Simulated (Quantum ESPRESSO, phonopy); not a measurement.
## Li: energy less the reference against volume, fitted and tested on a withheld row

System: Li, 1 Li in the cell, space group Im-3m. From the study “Li (Im-3m): a volume series of phonon spectra”.

Method: DFT PBEsol, scalar-relativistic, plane waves, GBRV ultrasoft pseudopotentials (Quantum ESPRESSO 7.5). Settings shared by all rows: cutoff 45 Ry. Imaginary modes appear at V/V0 = 0.98, 1, 1.02, 1.04, 1.06 and 1.085, so too few stable volumes remain for a free-energy fit. The supercell is small, so only a few wavevectors are exact. In a metal soft modes also hang on the k-mesh and the smearing, which were not converged here.

The table, with one value held back:

| volume (Å³/atom) | energy less the reference (meV/atom) |
| --- | --- |
| 19.859 | 0.336 |
| 20.265 | 0.000 |
| 20.67 | ? |
| 21.075 | 1.351 |
| 21.48 | 2.928 |
| 21.987 | 5.647 |

**Question.** What energy less the reference should the row at volume = 20.67 Å³/atom hold? Fit a suitable law to the other rows.

**Law.** Energy against volume follows the Birch–Murnaghan form, which is a polynomial in the Eulerian strain: second order (which fixes B′ at 4), a parabola in t = (V/21.075)^(−2/3) − 1. In symbols, E = c0 + c1 t + c2 t², with energy less the reference in meV/atom.

**Fit.** Least squares on 5 rows gives c0 = 1.35295, c1 = -101.446 and c2 = 1890.22.

| volume (Å³/atom) | t | computed | fit | computed − fit |
| --- | --- | --- | --- | --- |
| 19.859 | 0.040415 | 0.336 | 0.3405 | -0.0045 |
| 20.265 | 0.026472 | 0.000 | -0.0079 | 0.0079 |
| 21.075 | 0 | 1.351 | 1.3530 | -0.0020 |
| 21.48 | -0.01261 | 2.928 | 2.9327 | -0.0047 |
| 21.987 | -0.027847 | 5.647 | 5.6438 | 0.0032 |

The slope vanishes at t = 0.02683, so the minimum lies at V = 21.075 × (1 + t)^(−3/2) = 20.25 Å³/atom. There B = V d²E/dV² = (4/9)(1 + t)² (d²E/dt²) / V = 14 GPa.

**Prediction.** At volume = 20.67 Å³/atom, t = 0.01302, so the law predicts 0.3525 meV/atom. The computed value is 0.357 meV/atom, 0.0045 above the prediction. The row lies between fitted rows, so this is an interpolation. The miss is about equal to the rms residual of the fit, 0.0049.

Measured cost of this study's runs, whether or not they are used above (Quantum ESPRESSO's pw.x, PBEsol, Li, cutoff 45 Ry), all on 8 MPI ranks of Arm Neoverse V2, shared host:

| run | atoms | k-mesh | supercell | runs | wall time |
| --- | --- | --- | --- | --- | --- |
| SCF | 1 | 8×8×8 | – | 1 | 1.1 s |
| cell relaxation | 1 | 14×14×14 | – | 1 | 5.8 s |
| SCF | 1 | 16×16×16 | – | 6 | 2.2 to 2.4 s each |
| SCF | 27 in the unit cell | 5×5×5 | 3×3×3 | 2 | 1.8 to 2 min each |
| SCF | 27 in the unit cell | 4×4×4 | 3×3×3 | 4 | 81 to 93 s each |

[Hosts, paths, dates, database ids (printed as entryN), source tags and the programs' standing remarks are cut or masked in the printed files.]

[A step with changed settings may run another functional than the one named; its input shows which.]
